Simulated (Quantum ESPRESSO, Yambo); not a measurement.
Two runs on BiOCl (P4/nmm).

The structure is tetragonal, space group P4/nmm (No. 129). The conventional cell has a = 3.886 Å, b = 3.886 Å, c = 7.349 Å, α = 90.00°, β = 90.00°, γ = 90.00°. Nearest to Bi lie 4 O at 2.31 Å and 4 Cl at 3.06 Å. Nearest to Cl lie 4 Bi at 3.06 Å. Nearest to O lie 4 Bi at 2.31 Å. Farther neighbours and most contacts between anions are not listed.

```xyz
6
Lattice="3.8855 0.0000 0.0000 0.0000 3.8855 0.0000 0.0000 0.0000 7.3489" Properties=species:S:1:pos:R:3 pbc="T T T"
Bi    1.9428    0.0000    2.4181
Bi    0.0000    1.9428    4.9308
Cl    0.0000    1.9428    1.0818
Cl    1.9428    0.0000    6.2671
O     0.0000    0.0000    3.6744
O     1.9428    1.9428    3.6744
```

The cell and positions come from the Crystallography Open Database and are kept as given unless a step says otherwise. Spin-orbit coupling is left out unless a run names it.

The first (Yambo, G0W0 on PBEsol, norm-conserving files, 4×4×2 mesh, 171 bands, screening to 122.5 eV, Godby-Needs plasmon pole) moved the gap on the mesh from 2.63 eV to 3.75 eV.

Q: What gap does the second give (Yambo, one-shot COHSEX on PBEsol, norm-conserving files, 4×4×2 mesh, 171 bands, screening to 122.5 eV, static)?

4.58 eV, that is +0.83 eV from the first. The static limit lacks the factor Z and usually overshoots.

In the one-shot COHSEX run levels were corrected at 3 k points alone, so a gap called «on the mesh» is the least over those, and an edge elsewhere would be missed.

A denser mesh or path gives a starting gap of 2.55 eV: the GW mesh misses a band edge, so its gaps are not the fundamental one.

Measured cost of this study's runs, whether or not they are used above (PBEsol, BiClO, 6 atoms, cutoff 76 Ry), all on 4 MPI ranks of Arm Neoverse V2, shared host:

| program | run | k-mesh | bands | wall time |
| --- | --- | --- | --- | --- |
| Quantum ESPRESSO's pw.x | SCF | 6×6×4 | – | 56 s |
| Quantum ESPRESSO's pw.x | states at fixed density | 4×4×2 | 367 | 2.5 min |

Each time is that of one step. Some steps read the files of earlier runs, which need not all be listed here.

[Paths, hosts, dates, memory and timing lines, banners, echoed tables and standing remarks are left out of the program output.]

[Logs are printed without paths, hosts, clocks, repeated set-up lines and the standing remarks that a program may print on its own settings, such as how far it seeks lower states.]

[Runs of the session that timed out or met a known fault of the program may be left out.]

[Hosts, paths, dates, database ids (printed as entryN), source tags and the programs' standing remarks are cut or masked in the printed files.]

[This study's Quantum ESPRESSO runs used version 7.5.]
